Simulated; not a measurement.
**Charge state +1 of C_i (6-fold void) in C (Fd-3m)**

How does the lattice of C (Fd-3m) respond to C_i (6-fold void) at charge +1, and which states lie at the filling edge? The model is a cell of 128 host atoms with 1 C put in.

Program: an electronic-structure code. Level of theory: plane-wave PAW DFT, PBEsol and HSE06; relaxation and single points of a defect supercell at fixed charge in a uniform background. Results are calculated unless marked as measured.

Report form: the programs' logs are mostly left out.

In doubt: a hybrid run on one k-point (steps 3, 4), which bears on gaps, levels and energies.

**1. Set-up**

The cell holds 129 atoms: 129 C. Cell: a = 10.052 Å, b = 10.052 Å, c = 10.052 Å, α = 60.0°, β = 60.0°, γ = 60.0°. It derives from C (space group Fd-3m). Nearest the centre at fractional (0.531, 0.156, 0.656): C129 at 0.00 Å, C72 at 1.47 Å, C71 at 1.47 Å, C77 at 1.47 Å, C79 at 1.47 Å, C78 at 1.47 Å, C70 at 1.47 Å, C46 at 2.31 Å. The cell carries charge +1.

Screening for the image-charge correction: ε∞ = 5.87, ε0 = 5.87, from a response run on this crystal (DFPT, PBEsol) at that run's own cell.

The cell's shortest repeat is 10.1 Å.

Spin is on, and the cell's moment is fixed at 1 μB.

**2. Geometry, PBEsol**

Random displacements of about 0.05 Å break the site symmetry at the start, so that the relaxation can reach a distorted minimum if there is one. Forces are taken at one point at (¼, ¼, ¼). The cell holds 1 electron fewer than the neutral one, with a uniform background that keeps it neutral on the whole. The electron count is odd, so at least one spin is unpaired; this run locks the moment at 1 μB.

qp1_M1.relax/input.yaml reads:

```yaml
crystal:
  lattice:
    - [0.0, 1.77688093, 1.77688093]
    - [1.77688093, 0.0, 1.77688093]
    - [1.77688093, 1.77688093, 0.0]
  atoms:
    - { symbol: C, position: [0.0, 0.0, 0.0] }
    - { symbol: C, position: [0.25, 0.25, 0.25] }
  supercell: [4, 4, 4]
  defects:
    - { interstitial: { symbol: C, position: [0.53125, 0.15625, 0.65625] } }
total_charge: 1
basis:
  ecutwfc: 420
  xc_grid: 2
hamiltonian:
  xc: pbesol
  pseudopotentials: { kind: paw, paw: { folder: soft_1 }, xc_functional: pbe }
kpoints:
  mp_grid: { grid: [1, 1, 1], shift: [0.25, 0.25, 0.25] }
magnetization:
  spin_polarized: true
  initial_magnetization: 1
  spin_locking: { lock_magnetization: hard }
scf:
  occupations: { method: fixed }
  max_iter: 60
output:
  forces: true
  charged_corrections:
    epsilon: 5.87
    static_epsilon: 5.87
    defect_position: [0.53125, 0.15625, 0.65625]
relax:
  f_tol: 0.02
  max_steps: 60
  random_displacement: { amplitude: 0.05, seed: 7007 }
checkpoint:
  write: "../qp1_M1.relax.run"
  compress: false
  write_wavefunctions: true
  write_every: 100000
```

Started as:

```
$ dft run input.yaml --threads 8 --pin off --max-ram 18841MiB --backend cpu --events-out ev --progress --plain --runs-dir out
```

The job ended after 4.1 min (8 threads of Arm Neoverse V2, shared host; peak memory 3.4 GiB; 31 min of CPU time).

Step by step:

```
step  energy less that of the first step (eV)  largest force component (eV/Å)
   1                                   0.0000                          7.9158
   2                                  -7.0218                          4.3385
   3                                  -9.7006                          5.2593
   4                                 -10.5767                          5.8945
   5                                 -11.9167                          4.1024
   6                                 -13.4386                          1.5968
   7                                 -13.7618                          0.6039
   8                                 -13.4525                          1.4763
   9                                 -13.7949                          0.3953
  10                                 -13.7924                          0.2538
  11                                 -13.7999                          0.0643
  12                                 -13.8006                          0.0288
  13                                 -13.8007                          0.0237
  14                                 -13.8008                          0.0167
```

Relaxation steps 8, 10 were tried and not accepted.

The atoms that moved most (Å, from the sites as typed, ahead of the random displacement, the mean shift of all atoms taken out):

```
atom      dx      dy      dz  length
C129   0.678   0.440   0.441   0.920
 C79   0.632  -0.008  -0.007   0.632
 C72  -0.209   0.022  -0.084   0.226
 C78  -0.205  -0.022   0.084   0.223
 C48   0.190  -0.029  -0.087   0.211
 C80   0.181   0.016   0.082   0.200
 C71  -0.108  -0.013  -0.067   0.127
C109  -0.110   0.005   0.060   0.125
```

The largest force component ends at 0.0167 eV/Å, within the tolerance of 0.02 eV/Å. The energy fell by 13.80 eV, counted from the randomly displaced start.

Neighbours of C129 at the end:

```
atom  distance (Å)
 C79         1.287
 C78         1.402
 C72         1.404
 C77         2.173
C103         2.177
 C80         2.179
 C48         2.187
 C71         2.213
C109         2.215
```

Among the bonds that opened: C79–C72 1.54 to 2.18 Å; C79–C78 1.54 to 2.18 Å.

**3. Geometry, HSE06**

A change of functional changes the forces, most of all where a carrier localises, so the structure is relaxed again under HSE06.

qp1_M1.hrelax/input.yaml reads:

```yaml
crystal:
  checkpoint: "../qp1_M1.relax.run"
  host: checkpoint
total_charge: 1
basis:
  ecutwfc: 420
  xc_grid: 2
hamiltonian:
  xc: hse06
  pseudopotentials: { kind: paw, paw: { folder: soft_1 } }
kpoints:
  mp_grid: { grid: [1, 1, 1], shift: [0.25, 0.25, 0.25] }
magnetization:
  spin_polarized: true
  initial_magnetization: 1
  spin_locking: { lock_magnetization: hard }
scf:
  occupations: { method: fixed }
  max_iter: 60
output:
  forces: true
  charged_corrections:
    epsilon: 5.87
    static_epsilon: 5.87
    defect_position: [0.53125, 0.15625, 0.65625]
relax:
  f_tol: 0.03
  max_steps: 40
  escape_saddle: false
checkpoint:
  read: "../qp1_M1.relax.run"
  write: "../qp1_M1.hrelax.run"
  compress: false
  write_wavefunctions: true
  write_every: 100000
```

The job ended after 22 min (8 threads; peak memory 5.1 GiB; 2.7 h of CPU time).

Hardly anything moved in the relaxation; the energy changed by under 0.2 meV an atom.

The largest force component ends at 0.0232 eV/Å, within the tolerance of 0.03 eV/Å. The energy fell by 0.00 eV.

Neighbours of C129 at the end:

```
atom  distance (Å)
 C79         1.278
 C78         1.403
 C72         1.405
 C77         2.174
 C80         2.176
C103         2.178
 C48         2.184
 C71         2.215
C109         2.217
```

**4. Single point on the relaxed structure**

This run also reports how far each state near the gap is spread, and the spin density at the nuclei.

qp1_M1.hybq/input.yaml reads:

```yaml
crystal:
  checkpoint: "../qp1_M1.hrelax.run"
  host: checkpoint
total_charge: 1
basis:
  ecutwfc: 420
  xc_grid: 2
hamiltonian:
  xc: hse06
  pseudopotentials: { kind: paw, paw: { folder: soft_1 } }
kpoints:
  mp_grid: { grid: [1, 1, 1], shift: [0.25, 0.25, 0.25] }
magnetization:
  spin_polarized: true
  initial_magnetization: 1
  spin_locking: { lock_magnetization: hard }
scf:
  occupations: { method: fixed }
  max_iter: 60
output:
  forces: true
  charged_corrections:
    epsilon: 5.87
    static_epsilon: 5.87
    defect_position: [0.53125, 0.15625, 0.65625]
  eigenvalues: true
  eigenstates: { localisation: true }
  populations: true
  efg: {}
  write_density: true
  write_potential: true
  volumetric_format: npy
checkpoint:
  read: "../qp1_M1.hrelax.run"
  write: "../qp1_M1.hybq.run"
  compress: false
  write_wavefunctions: false
  write_every: 100000
```

Elapsed: 6 min, on 8 threads; peak memory 5.2 GiB; 45 min of CPU time.

From eigenstates.tsv, first k-point; energies on the run's zero. The participation number counts the atoms that a state is spread over, of 129; bands count from 0.

```
spin  band  energy (eV)  occupation  participation  largest share on  share
down   251       11.491        1.00          118.5               C48   0.01
down   252       11.655        1.00          121.5              C123   0.01
down   253       11.739        1.00          124.8               C60   0.01
down   254       12.257        1.00          122.4               C28   0.01
down   255       12.729        1.00          122.6               C20   0.01
down   256       12.813        1.00          125.5              C124   0.01
down   257       15.536        0.00            6.6              C129   0.27
down   258       15.964        0.00            6.9               C79   0.26
down   259       18.741        0.00          104.7              C129   0.03
down   260       18.777        0.00          114.8               C80   0.02
down   261       18.969        0.00          121.2               C85   0.01
  up   252       11.636        1.00          120.7              C123   0.01
  up   253       11.731        1.00          124.4               C60   0.01
  up   254       12.230        1.00          120.4              C129   0.01
  up   255       12.677        1.00          110.1               C79   0.04
  up   256       12.801        1.00          125.4              C124   0.01
  up   257       13.296        1.00            9.0              C129   0.23
  up   258       14.878        0.00            6.9              C129   0.26
  up   259       18.709        0.00           83.0              C129   0.04
  up   260       18.754        0.00          106.4               C80   0.03
  up   261       18.962        0.00          121.2               C85   0.01
  up   262       18.990        0.00          119.8               C47   0.01
```

Under HSE06 at one point at (¼, ¼, ¼), the highest filled state is spin up, spread over 9 of 129 atoms, and the lowest empty one, 1.58 eV above it, is spin up, spread over 7 of 129 atoms.

Valence electrons by atom (Löwdin), nearest atoms first, with the excess over far atoms of the same element, which can also hold differences between inequivalent host sites (the log counts sites from 0):

```
atom  distance from the centre (Å)  electrons  excess
C129                          0.92      3.821  -0.159
 C72                          1.47      3.971  -0.009
 C78                          1.51      3.968  -0.012
 C77                          1.53      3.962  -0.018
 C70                          1.55      3.989   0.009
 C71                          1.56      3.967  -0.013
 C79                          2.05      3.824  -0.156
 C46                          2.28      3.985   0.004
```

The largest moments in the atoms' spheres: C79 0.13, C129 0.13, C87 0.02, C71 0.02, C109 0.02, C41 0.02 μB.

Isotropic hyperfine couplings from the contact spin densities (Fermi contact term with core polarisation, no dipolar part), the largest:

```
atom  isotope  distance from the centre (Å)  contact spin density (e/Å³)  A (MHz)
 C79      13C                          2.05                        0.203     33.8
C129      13C                          0.92                        0.197     32.8
 C41      13C                          3.52                        0.189     31.5
C109      13C                          2.39                        0.189     31.5
 C71      13C                          1.56                        0.157     26.1
 C87      13C                          3.95                        0.155     25.8
 C78      13C                          1.51                        0.141     23.5
 C48      13C                          2.51                        0.132     22.0
 C72      13C                          1.47                        0.116     19.4
 C80      13C                          3.10                        0.110     18.4
```

Spin density in the bc plane at fractional x = 0.531, through the centre, with atoms of C within 0.45 Å of it.

Ten even steps from '_' (-0.01 e/Å³) to '@' (0.25 e/Å³), each cell a mean:
```
________________________________________________________
________________________________________________________
________....____________________________________________
________..::..________..______________________________..
..________::--____..__..::..__________________________..
::____::::..--....::____::::____..____________________..
..____::##@@==....::..____..____________________________
______..==@@**..__....__________________________________
________..::..__________________________________________
________________________________________________________
________________....____________________________________
________________________________________________________
________________________________________________________
________________________________________________________
________________________________________________________
________________________________________________________
________________________________________________________
________________________________________________________
________________________________________________________
________________________________________________________
________________________________________________________
________________________________________________________
________________________________________________________
________________________________________________________
```
Columns run along b (10.1 Å), rows up along c (10.1 Å). Atoms in or near the plane, at fractional coordinates: C at (0.00, 0.00), C at (0.06, 0.06), C at (0.00, 0.25), C at (0.06, 0.31), C at (0.00, 0.50), C at (0.06, 0.56), C at (0.99, 0.75), C at (0.04, 0.80), C at (0.25, 0.01), C at (0.31, 0.06), C at (0.25, 0.25), C at (0.31, 0.31), C at (0.25, 0.49), C at (0.31, 0.54) and more.

Valence density in the bc plane at fractional x = 0.531, through the centre, with atoms of C within 0.45 Å of it. It is the smooth field of the valence electrons, not physical close to the nuclei.

Ten even steps from '_' (0.2 e/Å³) to '@' (2.1 e/Å³), each cell a mean:
```
##++--....--**##**--....==**##**--..::==**##++::..::==**
##++::______::****--..__..--****::____..==##**::____..==
++**--______..==##**--____..==##++..____::++##==..____::
**##++::____..==##%%##==::::==####++::..::++####==::..--
######++----==++##%%%%%%**++**%%##%%**++++**%%####**++++
%%**++####%%%%##++++++++####%%%%**++**####%%##++++##%%##
##++::--**%%@@@@==::....--**##**--::::==**##**--::::++##
##++::..::++##%%==..______--****--____..--##**::____..==
****--..__..==##++::______..==##++..____..++##==..____::
++##**==....::++**++::....::==####==::..::++####==::..::
**######++====++******++++++**######**++++**######**++++
%%##++++**######**++++++######**++++**########++++**####
##++--..::++####**--::::==**##++::..::==**##**::..::==##
##**::____..==##**::____..==##**::____..--##**::____..==
++##==..____::++##==..____::++##==..____..++##==..____..
++####==::..::++####==::..::==####==::..::==####==::..::
**######**++++**######**++++**######**++++**######**++==
####++++**####%%##++++**######**++++**########++++**####
##++--..::==**##**--..::==**##**::..::==**##**::..::==**
##**::____..==##**::____..--##**::____..--##**::____..--
++##==..____::++##++..____::++##==..____..++##==..____..
==####==::..::++####++::..::++####==::..::==####==::....
++######**++++**%%####**++++**######**++++**######**====
####++++**####%%##++++**########++++**########++++**####
```
Columns run along b (10.1 Å), rows up along c (10.1 Å). Atoms in or near the plane, at fractional coordinates: C at (0.00, 0.00), C at (0.06, 0.06), C at (0.00, 0.25), C at (0.06, 0.31), C at (0.00, 0.50), C at (0.06, 0.56), C at (0.99, 0.75), C at (0.04, 0.80), C at (0.25, 0.01), C at (0.31, 0.06), C at (0.25, 0.25), C at (0.31, 0.31), C at (0.25, 0.49), C at (0.31, 0.54) and more.

Electrostatic potential energy in the bc plane at fractional x = 0.531, through the centre, with atoms of C within 0.45 Å of it. With pseudopotentials it is smooth inside the atoms' cores, unlike the true potential.

Ten even steps from '_' (-42 eV) to '@' (14 eV), each cell a mean:
```
__==%%@@@@%%--..==%%@@@@##::__==%%@@@@**::__==%%@@@@**..
==++%%@@@@@@%%****%%@@@@@@%%++**%%@@@@@@##++**@@@@@@@@##
**##%%@@@@@@@@##====##@@@@@@##++**@@@@@@@@##++##@@@@@@%%
==::==%%@@@@@@##::__::##@@@@**::..++%%@@%%++..::**@@@@%%
++::::**%%%%##**++..__++**++**==__::********::__--##****
--**++**==--==++****++**++....++**++##==..::**++****::__
..**%%%%==____==##%%@@@@%%--__--%%@@@@**::__==%%@@%%++__
==**@@@@%%--__::##@@@@@@@@%%**++%%@@@@@@##++**%%@@@@@@**
##**%%@@@@%%****##%%@@@@@@@@##++##@@@@@@@@##++##@@@@@@@@
++..::**@@@@%%##==++%%@@@@@@**....**@@@@@@**....**@@@@@@
**::__--##****##==::++%%++++**--__--##******--__--##****
--**++++##--__--**++**##--__::******##==..::**++++##==__
__++%%@@@@++____==%%@@@@**..__==%%@@@@**::__==%%@@@@**..
++**%%@@@@@@**==++%%@@@@@@##++**@@@@@@@@##++**%%@@@@@@##
##++##@@@@@@@@##**##@@@@@@@@##++##@@@@@@@@##++##@@@@@@@@
**....**@@@@@@**..::**@@@@@@**....**@@@@@@**....**@@@@@@
##--__--##******--__--##******--__--##****##--__--##****
::**++++##==__::**++++##==__::******##==__::**++++##==__
__==%%@@@@##::__==%%@@@@**::__==%%@@@@**::__==%%@@@@##::
++**%%@@@@@@##++**%%@@@@@@##++**%%@@@@@@##++**%%@@@@@@##
##**##@@@@@@@@##++**@@@@@@@@##++##@@@@@@@@##++##@@@@@@@@
**....++@@@@@@**....++@@@@@@**....**@@@@@@**....**@@@@@@
##--__::##**++**--__::##******--__--##****##--__--####**
::**++++##==__..++****##==__::****++##==__::**++++##==..
```
Columns run along b (10.1 Å; values clipped at the 3rd and 97th percentile), rows up along c (10.1 Å). Atoms in or near the plane, at fractional coordinates: C at (0.00, 0.00), C at (0.06, 0.06), C at (0.00, 0.25), C at (0.06, 0.31), C at (0.00, 0.50), C at (0.06, 0.56), C at (0.99, 0.75), C at (0.04, 0.80), C at (0.25, 0.01), C at (0.31, 0.06), C at (0.25, 0.25), C at (0.31, 0.31), C at (0.25, 0.49), C at (0.31, 0.54) and more.

From the caveats of place-levels on the HSE06 run of this state at one point at (¼, ¼, ¼), each cut to its opening words:

- charge +1 (1 μB): how wide its charge is, is not read beside other atoms or cores, and a band state would take no correction
- charge +1 (1 μB): flagged: stability check not made

**5. What came out**

```json
{"charge": "+1", "total moment": "1.00 μB, locked in the input", "energy gained in the first finished relaxation of this state as set up": "13.80 eV, from the start as set up", "largest displacement from the places given at the start (HSE06)": "0.93 Å, counted against the far atoms", "neighbours of C129 (HSE06)": "C 1.28, C 1.40, C 1.40, C 2.17, C 2.18, C 2.18, C 2.18, C 2.21, C 2.22 Å", "correction by place-levels, image charge and alignment (HSE06)": "0.48 eV", "highest filled state at the first k-point": "spin up, spread over 9 of 129 atoms", "lowest empty state at the first k-point": "1.58 eV above it, spin up, spread over 7 of 129 atoms", "largest moment in an atom's sphere": "0.13 μB on C79, 2.1 Å from the centre; 1 other comes within a tenth of that", "largest contact hyperfine coupling": "34 MHz (13C, C79)"}
```

What this shows: At charge +1 the cell relaxes by 13.80 eV from its start (a figure that depends in part on that start) in its first finished relaxation; after the last one (HSE06) atoms stand up to 0.93 Å from the places given at the start; at the first k-point the highest filled state is spread over 9 of 129 atoms and the lowest empty one lies 1.58 eV above it. place-levels (HSE06) holds charge +1 at 1 μB, and puts (+2/+1) at -0.42 eV (with band filling) and (+1/0) at 2.83 eV (no change of the lowest state) above the valence top, with a gap of 5.29 eV. The energy fell by 13.801 eV from the randomly displaced start; against the sites as typed, C129 ends farthest off, by 0.92 Å, once the mean shift is taken out. C129 ends 0.92 Å from where it was put, so the defect's name tells the start alone. Keep in mind: one k-point off the zone centre stands for the whole zone.

[Logs are printed without paths, hosts, clocks, repeated set-up lines and the standing remarks that a program may print on its own settings, such as how far it seeks lower states.]

[Hosts, paths, dates, database ids (printed as entryN), source tags and the programs' standing remarks are cut or masked in the printed files.]

[A defect's name tells the site on which it was built; relaxed atoms can leave that site.]

[For some hosts the program warned that the k-mesh of the response run may be too coarse for force constants and the static dielectric constant; such warnings are not shown here.]
